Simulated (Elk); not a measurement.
# FePt3 (Isoferroplatinum): magneto-optical Kerr spectrum

Aim: the polar Kerr rotation of FePt3 (Isoferroplatinum) from the optical conductivity tensor.

Calculated with Elk 11.2.3 (patched build); PBE; all-electron APW+lo, Dirac cores, scalar-relativistic bands with second-variational spin-orbit coupling.

## Step 1: The starting structure

Symmetry: Pm-3m, No. 221, cubic system. The conventional cell has a = 3.864 Å, b = 3.864 Å, c = 3.864 Å, α = 90.00°, β = 90.00°, γ = 90.00°. Nearest to Fe lie 12 Pt at 2.73 Å. Pt has 8 Pt at 2.73 Å and 4 Fe at 2.73 Å nearest. Farther neighbours are not listed.

## Step 2: Ground state with spin–orbit coupling

In a ferromagnet the Kerr effect comes from exchange splitting and spin–orbit coupling together. The parallel order is imposed here; no other order was tried.

In this input [111] lies along z, the axis of the moments and of the light.

Moments are seeded by fields in the spheres (the last three columns under atoms), set against the wanted direction and reduced each loop.

Contents of elk.in:

```
tasks
  0
  15

xctype
  20

rgkmax
  7.5

nempty
  14

swidth
  0.005

reducebf
  0.5

epsengy
  1e-05

maxscl
  100

lmaxi
  3

spinpol
  .true.

spinorb
  .true.

cmagz
  .true.

sppath
  './'

avec
  5.75882834196 -1.54307340359 4.21575493839
  -1.54307340359 5.75882834196 4.21575493839
  -4.21575493839 -4.21575493839 4.21575493839

atoms
  2
  'Fe.in'
  1
  0.0000000000 0.0000000000 0.0000000000   0.000000 0.000000 -0.210000
  'Pt.in'
  3
  0.0000000000 0.5000000000 0.5000000000   0.000000 0.000000 0.000000
  0.5000000000 0.0000000000 0.5000000000   0.000000 0.000000 0.000000
  0.5000000000 0.5000000000 0.0000000000   0.000000 0.000000 0.000000

ngridk
  6 6 6
```

Command:

```bash
> OMP_NUM_THREADS=4 elk
```

Numbers of over 12 decimals in the logs are rounded to 6 here.

The log of the run:

```text
Warning(gndstate): core states of species 2 leak from the muffin-tin :   0.5639028188E-03
Warning(chksvso): spin-orbit splittings by the second variation are low [figures from our tests cut]: local-orbitals by j (lorbdm 7 and 8, zora) mend levels alone

--- INFO.OUT ---
┌─────────────────────────┐
│ Elk code version 11.2.3 │
└─────────────────────────┘

All units are atomic (Hartree, Bohr, etc.)

┌─────────────────────────────────────────────────┐
│ Ground-state run starting from atomic densities │
└─────────────────────────────────────────────────┘

Lattice vectors :
   5.758828342      -1.543073404       4.215754938
  -1.543073404       5.758828342       4.215754938
  -4.215754938      -4.215754938       4.215754938

Species : 1 (Fe)
 parameters loaded from : Fe.in
 name : iron
 nuclear charge    :   -26.00000000
 electronic charge :    26.00000000
 atomic mass :    101799.2075
 muffin-tin radius :    2.400000000
 number of radial points in muffin-tin :    993
 inner part over the whole radius :   0.9896234358E-02
 number on inner part of muffin-tin    :    700
 approximate nuclear radius :   0.7160107270E-04
 number of mesh points to nuclear radius :    332
 atomic positions (lattice), magnetic fields (Cartesian) :
  1 :   0.00000000  0.00000000  0.00000000    0.00000000  0.00000000 -0.21000000

Species : 2 (Pt)
 parameters loaded from : Pt.in
 name : platinum
 nuclear charge    :   -78.00000000
 electronic charge :    78.00000000
 atomic mass :    355605.4401
 muffin-tin radius :    2.556612120
 number of radial points in muffin-tin :   1393
 inner part over the whole radius :   0.9970108560E-02
 number on inner part of muffin-tin    :    998
 approximate nuclear radius :   0.1029052813E-03
 number of mesh points to nuclear radius :    526
 atomic positions (lattice), magnetic fields (Cartesian) :
  1 :   0.00000000  0.50000000  0.50000000    0.00000000  0.00000000  0.00000000
  2 :   0.50000000  0.00000000  0.50000000    0.00000000  0.00000000  0.00000000
  3 :   0.50000000  0.50000000  0.00000000    0.00000000  0.00000000  0.00000000

Total number of atoms per unit cell :    4
Total muffin-tin volume :    267.8986309
 ratio of muffin-tin to unit cell volume :   0.6881174001

Spin treatment :
 spin-polarised
 spin-orbit coupling
 global magnetic field (Cartesian) :    0.000000000       0.000000000       0.000000000
 collinear magnetisation in z-direction

Number of Bravais lattice symmetries :   48
Number of crystal symmetries         :    6
Crystal has inversion symmetry
Real symmetric eigensolver will be used

k-point grid :      6     6     6
k-point offset :    0.000000000       0.000000000       0.000000000
k-point set is reduced with full crystal symmetry group
Total number of k-points :       40

Muffin-tin radius times maximum |G+k| :    7.500000000
 using average radius
Maximum |G+k| for APW functions       :    2.979194391
Maximum (1/2)|G+k|²                   :    4.437799609
Maximum |G| for potential and density :    12.00000000
Constant for pseudocharge density :    8
 order of it for each species :   15  15
 order of it for pair densities of each species (exact exchange by exxq0 0: 15) :   10  12
Radial integration step length :    1

G-vector grid sizes :     28    28    28
Number of G-vectors :    11363

Maximum angular momentum used for
 APW functions            :    8
 outer part of muffin-tin :    6
 inner part of muffin-tin :    3

Number of empty states         :     56
Total number of valence states :    220
Total number of core states    :    154

Third-order local-orbitals added for an l without core states : T
Total number of local-orbitals :    137

Exchange-correlation functional :     20     0     0
 Perdew-Burke-Ernzerhof, Phys. Rev. Lett. 77, 3865 (1996)
 gradient requirement :    1
 generalised gradient approximation (GGA)

Smearing type :    3
 Fermi-Dirac
Smearing width :   0.5000000000E-02
Effective electronic temperature (K) :    1578.875124

Mixing type :    3
 Broyden mixing, J. Phys. A: Math. Gen. 17, L317 (1984)

Kohn-Sham potential initialised from atomic data

┌──────────────────────────────┐
│ Self-consistent loop started │
└──────────────────────────────┘

┌─────────────────┐
│ Loop number : 1 │
└─────────────────┘

Energies :
 Fermi                       :     0.227722
 sum of occupied eigenvalues :     -34753.961627591
 electron kinetic            :      64593.774115253
 core electron kinetic       :      62007.518509255
 Coulomb                     :     -120078.51764610
 Coulomb potential           :     -97931.857457147
 nuclear-nuclear             :     -5618.8687263550
 electron-nuclear            :     -131133.47042482
 Hartree                     :      16673.821505074
 Madelung                    :     -71112.588917529
 xc potential                :     -1415.8162025959
 xc effective B-field        :    -0.28711790038280E-01
 external B-field            :      0.000000
 exchange                    :     -1111.3631689420
 correlation                 :     -15.636318192802
 electron entropic           :    -0.10625219451655E-01
 total energy                :     -56611.753643203
 (external B-field energy excluded from total)

Density of states at Fermi energy :    127.4467348
 (states/Hartree/unit cell)

Estimated indirect band gap :   0.8070670337E-04
 from k-point 36 to k-point 9
Estimated direct band gap   :   0.4501834528E-02
 at k-point 2

Charges :
 core                        :    154.0000000
 valence                     :    106.0000000
 interstitial                :    5.163605523
 muffin-tins (core leakage)
  species : 1 (Fe)
   atom 1                    :    27.25710018     ( -0.2258119238E-06)
  species : 2 (Pt)
   atom 1                    :    75.85976477     (  0.6302291746E-03)
   atom 2                    :    75.85976477     (  0.6302291746E-03)
   atom 3                    :    75.85976477     (  0.6302291746E-03)
 total in muffin-tins        :    254.8363945
 total calculated charge     :    259.9961234
 total charge                :    260.0000000
 error                       :   0.3876554933E-02

Moments :
 interstitial                :  -0.4300425261E-01
 muffin-tins
  species : 1 (Fe)
   atom 1                    :    1.100742674
  species : 2 (Pt)
   atom 1                    :   0.1921499252
   atom 2                    :   0.1921499252
   atom 3                    :   0.1921499252
 total in muffin-tins        :    1.677192449
 total moment                :    1.634188197

[... earlier loops left out ...]

┌──────────────────┐
│ Loop number : 23 │
└──────────────────┘

Energies :
 Fermi                       :     0.406190
 sum of occupied eigenvalues :     -34724.517832912
 electron kinetic            :      64619.452463430
 core electron kinetic       :      62008.364562939
 Coulomb                     :     -120104.58330612
 Coulomb potential           :     -97868.416306920
 nuclear-nuclear             :     -5618.8687263550
 electron-nuclear            :     -131251.91402131
 Hartree                     :      16766.199441553
 Madelung                    :     -71170.375152656
 xc potential                :     -1475.3499487082
 xc effective B-field        :    -0.204040
 external B-field            :      0.000000
 exchange                    :     -1112.3271891340
 correlation                 :     -15.628069966697
 electron entropic           :    -0.96642091253331E-02
 total energy                :     -56613.095765996
 (external B-field energy excluded from total)

Density of states at Fermi energy :    118.0637175
 (states/Hartree/unit cell)

Estimated indirect band gap :   0.4419758850E-03
 from k-point 28 to k-point 17
Estimated direct band gap   :   0.2811535502E-02
 at k-point 17

Charges :
 core                        :    154.0000000
 valence                     :    106.0000000
 interstitial                :    4.654240089
 muffin-tins (core leakage)
  species : 1 (Fe)
   atom 1                    :    24.90171102     ( -0.2258119309E-06)
  species : 2 (Pt)
   atom 1                    :    76.81468297     (  0.5639028188E-03)
   atom 2                    :    76.81468297     (  0.5639028188E-03)
   atom 3                    :    76.81468297     (  0.5639028188E-03)
 total in muffin-tins        :    255.3457599
 total calculated charge     :    259.9961761
 total charge                :    260.0000000
 error                       :   0.3823869389E-02

Moments :
 interstitial                :  -0.2876270172E-01
 muffin-tins
  species : 1 (Fe)
   atom 1                    :    3.197600291
  species : 2 (Pt)
   atom 1                    :   0.3055850444
   atom 2                    :   0.3055850444
   atom 3                    :   0.3055850444
 total in muffin-tins        :    4.114355425
 total moment                :    4.085592723

┌──────────────────────────────┐
│ Self-consistent loop stopped │
└──────────────────────────────┘

Warning : core states of species 2 leak from the muffin-tin :   0.5639028188E-03

Wrote STATE.OUT
```

Run time: 11 min. Hardware: 4 threads of Arm Neoverse V1, shared host; peak memory 0.77 GiB; 43 min of CPU time.

Spin moment in the muffin-tin sphere by atom:

| atom | spin moment in the muffin-tin sphere (μB) |
| --- | --- |
| Fe1 | 3.20 |
| Pt2 | 0.31 |
| Pt3 | 0.31 |
| Pt4 | 0.31 |

Numbers from this step:

- density of states at the Fermi level: 4.339 states/eV/cell
- moment between the spheres: -0.02876 μB
- magnetization: 4.086 μB
- final state: ferromagnetic

After 23 cycles the largest moment stands at 3.20 μB.

Orbital moment <L> in the sphere by atom:

| atom | x (μB) | y (μB) | z (μB) | size |
| --- | --- | --- | --- | --- |
| Fe1 | 0.0000 | 0.0000 | 0.0641 | 0.0641 |
| Pt2 | 0.0034 | -0.0009 | 0.0441 | 0.0442 |
| Pt3 | -0.0009 | 0.0034 | 0.0441 | 0.0442 |
| Pt4 | -0.0025 | -0.0025 | 0.0441 | 0.0442 |

## Step 3: States and momentum matrix elements on a finer mesh

Optical spectra need more k points than the density, so the states are solved once on a finer mesh in the saved potential.

elk.in, as its differences from that of step 2:

```diff
@@ -1,4 +1,4 @@
 tasks
-  0
-  15
+  1
+  120
 
@@ -23,3 +23,3 @@
 maxscl
-  100
+  1
 
@@ -49,3 +49,3 @@
   1
-  0.0000000000 0.0000000000 0.0000000000   0.000000 0.000000 -0.210000
+  0.0000000000 0.0000000000 0.0000000000   0.000000 0.000000 -0.000210
   'Pt.in'
@@ -57,2 +57,2 @@
 ngridk
-  6 6 6
+  10 10 10
```

Command:

```bash
> OMP_NUM_THREADS=4 elk
```

The log of the run:

```text
Warning(gndstate): core states of species 2 leak from the muffin-tin :   0.5639028169E-03
Warning(chksvso): spin-orbit splittings by the second variation are low [figures from our tests cut]: local-orbitals by j (lorbdm 7 and 8, zora) mend levels alone

--- INFO.OUT ---
┌─────────────────────────┐
│ Elk code version 11.2.3 │
└─────────────────────────┘

All units are atomic (Hartree, Bohr, etc.)

┌──────────────────────────────────────────┐
│ Ground-state run resuming from STATE.OUT │
└──────────────────────────────────────────┘

Lattice vectors :
   5.758828342      -1.543073404       4.215754938
  -1.543073404       5.758828342       4.215754938
  -4.215754938      -4.215754938       4.215754938

Species : 1 (Fe)
 muffin-tin radius :    2.400000000
 atomic positions (lattice), magnetic fields (Cartesian) :
  1 :   0.00000000  0.00000000  0.00000000    0.00000000  0.00000000  0.00000000

Species : 2 (Pt)
 muffin-tin radius :    2.556612120
 atomic positions (lattice), magnetic fields (Cartesian) :
  1 :   0.00000000  0.50000000  0.50000000    0.00000000  0.00000000  0.00000000
  2 :   0.50000000  0.00000000  0.50000000    0.00000000  0.00000000  0.00000000
  3 :   0.50000000  0.50000000  0.00000000    0.00000000  0.00000000  0.00000000

Total number of atoms per unit cell :    4
Total muffin-tin volume :    267.8986309
 ratio of muffin-tin to unit cell volume :   0.6881174001

Spin treatment :
 spin-polarised
 spin-orbit coupling
 global magnetic field (Cartesian) :    0.000000000       0.000000000       0.000000000
 collinear magnetisation in z-direction

Number of Bravais lattice symmetries :   48
Number of crystal symmetries         :    6
Crystal has inversion symmetry
Real symmetric eigensolver will be used

[...]
Coulomb potential           :     -97868.444070114
 nuclear-nuclear             :     -5618.8687263550
 electron-nuclear            :     -131251.84437066
 Hartree                     :      16766.134978411
 Madelung                    :     -71170.356083549
 xc potential                :     -1475.3185232265
 xc effective B-field        :    -0.202010
 external B-field            :      0.000000
 exchange                    :     -1112.3279096718
 correlation                 :     -15.628113045115
 electron entropic           :    -0.91226539414843E-02
 total energy                :     -56613.096822638
 (external B-field energy excluded from total)

Density of states at Fermi energy :    110.2100627
 (states/Hartree/unit cell)

Estimated indirect band gap :   0.1356784738E-03
 from k-point 2 to k-point 111
Estimated direct band gap   :   0.1404775027E-02
 at k-point 47

Charges :
 core                        :    154.0000000
 valence                     :    106.0000000
 interstitial                :    4.651866357
 muffin-tins (core leakage)
  species : 1 (Fe)
   atom 1                    :    24.90736482     ( -0.2258120233E-06)
  species : 2 (Pt)
   atom 1                    :    76.81358961     (  0.5639028169E-03)
   atom 2                    :    76.81358961     (  0.5639028169E-03)
   atom 3                    :    76.81358961     (  0.5639028169E-03)
 total in muffin-tins        :    255.3481336
 total calculated charge     :    259.9961917
 total charge                :    260.0000000
 error                       :   0.3808342113E-02

Moments :
 interstitial                :  -0.3338927923E-01
 muffin-tins
  species : 1 (Fe)
   atom 1                    :    3.182653706
  species : 2 (Pt)
   atom 1                    :   0.2948448530
   atom 2                    :   0.2948448530
   atom 3                    :   0.2948448530
 total in muffin-tins        :    4.067188265
 total moment                :    4.033798986

┌──────────────────────────────┐
│ Self-consistent loop stopped │
└──────────────────────────────┘

Warning : core states of species 2 leak from the muffin-tin :   0.5639028169E-03
```

Elapsed: 4 min, on 4 threads; peak memory 1.1 GiB; 16 min of CPU time.

Numbers from this step:

* magnetization: 4.034 μB
* largest moment: 3.183 μB

(Part 1 of 2 ends here.)

[Logs and program files are shortened in this print: banners, set-up blocks, solver, clock and traceback lines can be left out without a mark of their own.]

[Logs are printed without paths, hosts, clocks, repeated set-up lines and the standing remarks that a program may print on its own settings, such as how far it seeks lower states.]

[Hosts, paths, dates, database ids (printed as entryN), source tags and the programs' standing remarks are cut or masked in the printed files.]

[Where a cell is said to come from a database of computed structures, the database is the Materials Project.]
